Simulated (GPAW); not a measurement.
# Near-edge structure at the O K edge of Ti2MnO4 (Fd-3m)

What does one-electron theory with a core hole give for the O K edge of Ti2MnO4 (Fd-3m)?

Program: GPAW 26.7.0. Level of theory: X-ray absorption from dipole matrix elements to empty bands, plane-wave PAW LDA+U. Results are calculated unless marked as measured.

### Step 1. The starting structure

Symmetry: Fd-3m, No. 227, cubic system. The conventional cell has a = 8.656 Å, b = 8.656 Å, c = 8.656 Å, α = 90.00°, β = 90.00°, γ = 90.00°. Nearest to Mn lie 4 O at 2.04 Å. Nearest to Ti lie 6 O at 2.07 Å. O has 1 Mn at 2.04 Å and 3 Ti at 2.07 Å nearest. Farther neighbours and most contacts between anions are not listed.

### Step 2. The field without a hole

A plain self-consistent run shows whether there is a gap and which moments survive; both decide the set-up of the core-hole run.

Contents of scf.py:

```python
import numpy as np
from ase import Atoms
from ase.parallel import parprint, paropen
from gpaw import GPAW, PW, FermiDirac, Mixer, MixerDif, setup_paths
from gpaw.test import gen
setup_paths.insert(0, '.')
gen('O', name='nch1s', xcname='LDA', corehole=(1, 0, 0), write_xml=True)
from gpaw.mpi import world
world.barrier()

atoms = Atoms('Mn2Ti4O8',
    cell=[[0, 4.32801134, 4.32801134],
     [4.32801134, 0, 4.32801134],
     [4.32801134, 4.32801134, 0]],
    scaled_positions=[[0.5, 0.5, 0.5],
     [0.75, 0.75, 0.75],
     [0.125, 0.625, 0.125],
     [0.125, 0.125, 0.125],
     [0.125, 0.125, 0.625],
     [0.625, 0.125, 0.125],
     [0.88632667, 0.34102, 0.88632667],
     [0.36367333, 0.36367333, 0.36367333],
     [0.88632667, 0.88632667, 0.34102],
     [0.36367333, 0.36367333, 0.90898],
     [0.36367333, 0.90898, 0.36367333],
     [0.34102, 0.88632667, 0.88632667],
     [0.88632667, 0.88632667, 0.88632667],
     [0.90898, 0.36367333, 0.36367333]],
    magmoms=[4.0, -4.0, 0.0, 0.0, 0.0, 0.0, 0.0, 0.0, 0.0, 0.0, 0.0, 0.0, 0.0, 0.0],
    pbc=True)
atoms.calc = calc = GPAW(legacy_gpaw=True, mode=PW(500, force_complex_dtype=True), xc='LDA', setups={'Mn': ':d,5', 6: 'nch1s'},
    kpts={'size': (3, 3, 3), 'gamma': True}, occupations=FermiDirac(0.05),
    charge=0, mixer=MixerDif(0.05, 8, 50), maxiter=150,
    convergence={'density': 0.0001, 'eigenstates': 1e-6}, txt='scf.txt')
energy = atoms.get_potential_energy() + calc.get_reference_energy()
ef = calc.get_fermi_level()
out = dict(energy=energy, fermi=ef, forces=atoms.get_forces().tolist(), magmoms=atoms.get_magnetic_moments().tolist())
parprint(f'all-electron energy {energy:.4f} eV, Fermi level {ef:.4f} eV')
ev = np.array([[calc.get_eigenvalues(k, s) for k in range(len(calc.get_ibz_k_points()))] for s in range(calc.get_number_of_spins())])
out['homo'], out['lumo'], out['counts'] = ev[ev < ef].max(), ev[ev > ef].min(), sorted(set((ev < ef).sum((0, 2)).tolist()))
out['filled'] = (ev[:, 0] < ef).sum(1).tolist()
import json
with paropen('out.json', 'w') as f:
    json.dump(out, f)
```

On the command line:

```bash
> OMP_NUM_THREADS=1 mpirun -n 4 gpaw python scf.py
```

Numbers of over 12 decimals in the logs are rounded to 6 here.

The log of the run:

```text
Input parameters:
  convergence: {density: 0.0001,
                eigenstates: 1e-06}
  kpts: {gamma: True,
         size: (3, 3, 3)}
  maxiter: 150
  mixer: {backend: pulay,
          beta: 0.05,
          method: difference,
          nmaxold: 8,
          weight: 50}
  mode: {ecut: 500.0,
         force_complex_dtype: True,
         name: pw}
  occupations: {fixmagmom: False,
                name: fermi-dirac,
                width: 0.05}
  setups: {6: nch1s,
           Mn: :d,5}

Initialize ...

[... PAW data sets ...]

Reference energy: -171830.004732  # eV

Spin-polarized calculation.
Initial magnetic moment: 0.000000

[... convergence settings ...]
Symmetries present (total): 6
  [... symmetry matrices ...]

27 k-points: 3 x 3 x 3 Monkhorst-Pack grid
6 k-points in the irreducible part of the Brillouin zone
       k-points in crystal coordinates                weights
   0:     0.00000000    0.00000000    0.00000000          1/27
   1:     0.00000000    0.33333333    0.00000000          2/27
   2:     0.33333333   -0.33333333    0.33333333          6/27
   3:     0.33333333    0.33333333   -0.33333333          6/27
   4:     0.33333333    0.33333333    0.00000000          6/27
   5:     0.33333333    0.33333333    0.33333333          6/27

Wave functions: Plane wave expansion
  Cutoff energy: 500.000 eV
  Number of coefficients (min, max): 4092, 4128
  Pulay-stress correction: 0.000000 eV/Ang^3 (de/decut=0.000000)
  Using FFTW library
  Wavefunction extrapolation:
    Improved wavefunction reuse through dual PAW basis

Occupation numbers: Fermi-Dirac:
  width: 0.0500  # eV

Eigensolver
   Davidson(niter=2)

Densities:
  Coarse grid: 32*32*32 grid
  Fine grid: 64*64*64 grid
  Total Charge: 0.000000

Density mixing:
  Method: difference
  Backend: pulay
  Linear mixing parameter: 0.05
  old densities: 8
  Width of damping distribution: 1.1
  Damping of long wavelength oscillations: 50

[... Hamiltonian set-up ...]
Number of atoms: 14
Number of atomic orbitals: 110
Number of bands in calculation: 80
Number of valence electrons: 126
Bands to converge: occupied

... initialized

Initializing position-dependent things.

Density initialized from atomic densities
Creating initial wave functions:
  80 bands from LCAO basis set

                            O
                    O
                        Mn
                      O
               O          O
                   O
                 Mn
                     O
         Ti   O

             Ti
              Ti
       Ti

Atomic positions and initial magnetic moments

Positions:
   0 Mn     4.328011    4.328011    4.328011    ( 0.0000,  0.0000,  4.0000)
   1 Mn     6.492017    6.492017    6.492017    ( 0.0000,  0.0000, -4.0000)
   2 Ti     3.246009    1.082003    3.246009    ( 0.0000,  0.0000,  0.0000)
   3 Ti     1.082003    1.082003    1.082003    ( 0.0000,  0.0000,  0.0000)
   4 Ti     3.246009    3.246009    1.082003    ( 0.0000,  0.0000,  0.0000)
   5 Ti     1.082003    3.246009    3.246009    ( 0.0000,  0.0000,  0.0000)
   6 O      5.311970    7.672064    5.311970    ( 0.0000,  0.0000,  0.0000)
[...]
11 O      7.672064    5.311970    5.311970    ( 0.0000,  0.0000,  0.0000)
  12 O      7.672064    7.672064    7.672064    ( 0.0000,  0.0000,  0.0000)
  13 O      3.147965    5.508058    5.508058    ( 0.0000,  0.0000,  0.0000)

Unit cell:
           periodic     x           y           z      points  spacing
  1. axis:    yes    0.000000    4.328011    4.328011    32     0.1562
  2. axis:    yes    4.328011    0.000000    4.328011    32     0.1562
  3. axis:    yes    4.328011    4.328011    0.000000    32     0.1562

  Lengths:   6.120732   6.120732   6.120732
  Angles:   60.000000  60.000000  60.000000

Effective grid spacing dv^(1/3) = 0.1704

iter:   1  -139.123738                   -0.0000
iter:   2  -136.535300   -0.88  -1.03    -0.0000
iter:   3  -128.683651   +0.06  -1.08    -0.0000
iter:   4  -128.792674   -1.01  -1.43    -0.0000
iter:   5  -129.978453   -0.84  -1.46    -0.0000
iter:   6  -128.935608   -0.48  -1.55    -0.0000
iter:   7  -128.588180   -1.51  -1.80    -0.0000
iter:   8  -128.377475   -1.91  -2.01    -0.0000
iter:   9  -128.394723   -3.16  -2.48    -0.0000
iter:  10  -128.359590c  -2.92  -2.41    +0.0000
iter:  11  -128.358506c  -3.59  -2.48    +0.0000
iter:  12  -128.356644c  -4.26  -2.51    +0.0000
iter:  13  -128.340694c  -2.59  -2.51    -0.0000
iter:  14  -128.342034c  -3.16  -3.41    -0.0000
iter:  15  -128.342511c  -3.83  -3.52    -0.0000
iter:  16  -128.344096c  -3.87  -3.36    -0.0000
iter:  17  -128.342404c  -3.98  -3.10    -0.0000
iter:  18  -128.341718c  -4.25  -3.50    -0.0000
iter:  19  -128.341788c  -4.82  -4.29c   +0.0000
iter:  20  -128.341785c  -5.56  -4.22c   +0.0000
iter:  21  -128.341763c  -5.90  -4.29c   +0.0000
iter:  22  -128.341782c  -5.94  -4.36c   +0.0000
iter:  23  -128.341766c  -6.08c -4.14c   -0.0000

Converged after 23 iterations.

Dipole moment: (-7.292297, -7.292303, -7.292297) |e|*Ang

Total magnetic moment: (0.000000, 0.000000, -0.000000)
Local magnetic moments:
   0 Mn ( 0.000000,  0.000000,  4.464062)
   1 Mn ( 0.000000,  0.000000, -4.464062)
   2 Ti ( 0.000000,  0.000000, -0.000009)
   3 Ti ( 0.000000,  0.000000,  0.000003)
   4 Ti ( 0.000000,  0.000000,  0.000003)
   5 Ti ( 0.000000,  0.000000,  0.000003)
   6 O  ( 0.000000,  0.000000, -0.006652)
   7 O  ( 0.000000,  0.000000,  0.006657)
   8 O  ( 0.000000,  0.000000, -0.006658)
   9 O  ( 0.000000,  0.000000,  0.006657)
  10 O  ( 0.000000,  0.000000,  0.006654)
  11 O  ( 0.000000,  0.000000, -0.006658)
  12 O  ( 0.000000,  0.000000, -0.006658)
  13 O  ( 0.000000,  0.000000,  0.006657)

Energy contributions relative to reference atoms: (reference = -171830.004732)

Kinetic:       +108.589114
Potential:     -111.091434
External:        +0.000000
XC:            -125.947070
Entropy (-ST):   -0.085234
Local:           +0.150240
SIC:             +0.000000
--------------------------
Free energy:   -128.384383
Extrapolated:  -128.341766

Spin contamination: 4.900816 electrons
Showing only first 2 kpts
                      Up                     Down
 Kpt  Band  Eigenvalues  Occupancy  Eigenvalues  Occupancy
  0    61      7.15197    1.00000      7.15197    1.00000
  0    62      7.15197    1.00000      7.15197    1.00000
  0    63      7.75742    0.99924      7.75742    0.99924
  0    64      8.41320    0.00264      8.41320    0.00264

  1    61      7.63284    0.99994      7.63285    0.99994
  1    62      7.63285    0.99994      7.63285    0.99994
  1    63      8.04970    0.79202      8.04970    0.79202
  1    64      8.40994    0.00282      8.40993    0.00282

Fermi level: 8.11656

No gap
No difference between direct/indirect transitions

Forces in eV/Ang:
  0 Mn    0.00006   -0.00006    0.00006
  1 Mn   -0.00008    0.00008   -0.00008
  2 Ti   -0.00002    0.00002   -0.00002
  3 Ti    0.00001   -0.00004    0.00001
  4 Ti    0.00004   -0.00001    0.00001
  5 Ti    0.00001   -0.00001    0.00004
  6 O    -0.24866    0.24866   -0.24866
[...]
11 O     0.24847   -0.24847   -0.24834
 12 O     0.24847    0.24834    0.24847
 13 O    -0.24849    0.24849    0.24838
Scalar-relativistic atomic LDA calculation for O (Oxygen, Z=8)
Core hole in 1s state (1s occupation: 2.0)
300 radial gridpoints.
|------------------------------------------------|
|------------------------------------------------|
[... the atom generator's iteration count ...]

Energy contributions:
-------------------------
Kinetic:      +74.266897
XC:            -7.772280
Potential:   -141.018865
-------------------------
Total:        -74.524248

state      eigenvalue         ekin         rmax
-----------------------------------------------
1s^2.0 :   -18.772897    28.821965        0.130
2s^2.0 :    -0.872866     3.204810        0.874
2p^4.0 :    -0.337925     2.553337        0.813
-----------------------------------------------
(units: Bohr and Hartree)

Generating PAW setup
Kinetic energy of the core from tauc = 57.689706
Cutoffs:
rc(s)=1.300
rc(p)=1.130
rc(d)=1.170
rc(vbar)=1.300
rc(comp)=1.260
rc(nct)=1.300

Kinetic energy of the core states: 57.643930
Charge: 0.0
Core electrons: 2.0
Valence electrons: 6.0
Pseudo-core charge: 0.000776
Shape function alpha=6.299
Pseudo-electron charge 5.666261
state    eigenvalue         norm
--------------------------------
2s(2) :    -0.872866     1.079797
*s    :     0.127134
2p(4) :    -0.337925     0.876472
*p    :     0.662075
*d    :     0.000000
--------------------------------

Diagonalizing with gridspacing h=0.050

state   all-electron     PAW
-------------------------------
2s:      -0.872866    -0.873954
2p:      -0.337925    -0.341740
*d:                    0.050276
*f:                    0.077289
-------------------------------
all-electron energy -171958.3465 eV, Fermi level 8.1166 eV
```

The job ended after 33 s (4 MPI ranks of Intel Xeon 6975P-C (Granite Rapids), shared host; peak memory 0.34 GiB; 2.2 min of CPU time).

The mesh shows no gap, so the system is treated as a metal and the core electron is put at the Fermi level (neutral cell).

Site moments (μB): 4.46, -4.46, 0.00, 0.00, 0.00, 0.00, -0.01, 0.01, -0.01, 0.01, 0.01, -0.01, -0.01, 0.01.

### Step 3. Cell without a hole, the energy reference

The photon energy needs a difference of total energies, so the cell and mesh of the coming hole run are first run without a hole.

Changes to scf.py since step 2:

```diff
@@ -31,3 +31,3 @@
 atoms.calc = calc = GPAW(legacy_gpaw=True, mode=PW(500, force_complex_dtype=True), xc='LDA', setups={'Mn': ':d,5', 6: 'nch1s'},
-    kpts={'size': (3, 3, 3), 'gamma': True}, occupations=FermiDirac(0.05),
+    kpts={'size': (3, 3, 3), 'gamma': True}, occupations=FermiDirac(0.1),
     charge=0, mixer=MixerDif(0.05, 8, 50), maxiter=150,
```

The log of the run:

```text
Input parameters:
  convergence: {density: 0.0001,
                eigenstates: 1e-06}
  kpts: {gamma: True,
         size: (3, 3, 3)}
  maxiter: 150
  mixer: {backend: pulay,
          beta: 0.05,
          method: difference,
          nmaxold: 8,
          weight: 50}
  mode: {ecut: 500.0,
         force_complex_dtype: True,
         name: pw}
  occupations: {fixmagmom: False,
                name: fermi-dirac,
[...]
2s(2) :    -0.872866     1.079797
*s    :     0.127134
2p(4) :    -0.337925     0.876472
*p    :     0.662075
*d    :     0.000000
--------------------------------

Diagonalizing with gridspacing h=0.050

state   all-electron     PAW
-------------------------------
2s:      -0.872866    -0.873954
2p:      -0.337925    -0.341740
*d:                    0.050276
*f:                    0.077289
-------------------------------
all-electron energy -171958.3531 eV, Fermi level 8.0993 eV
[key lines of the parts left out:]
Converged after 22 iterations.
Dipole moment: (-7.282299, -7.282310, -7.282299) |e|*Ang
Free energy:   -128.510577
Fermi level: 8.09930
```

Elapsed: 32 s, on 4 MPI ranks; peak memory 0.33 GiB.

Reference energy: -171958.353 eV with the cores included.

(Part 1 of 2 ends here.)

[Banner, clock and machine lines of the logs are left out without a mark of their own.]

[Logs are printed without paths, hosts, clocks, repeated set-up lines and the standing remarks that a program may print on its own settings, such as how far it seeks lower states.]

[Hosts, paths, dates, database ids (printed as entryN), source tags and the programs' standing remarks are cut or masked in the printed files.]

[Lists of maxima count a maximum above −3 eV only where it reaches 4 % of the highest in the window and stands out from its surroundings by 2 % of it (1.5 % where it reaches 55 %); shoulders and weaker maxima are passed over, and of the rest the first, up to two pre-edge ones and the few strongest are named.]
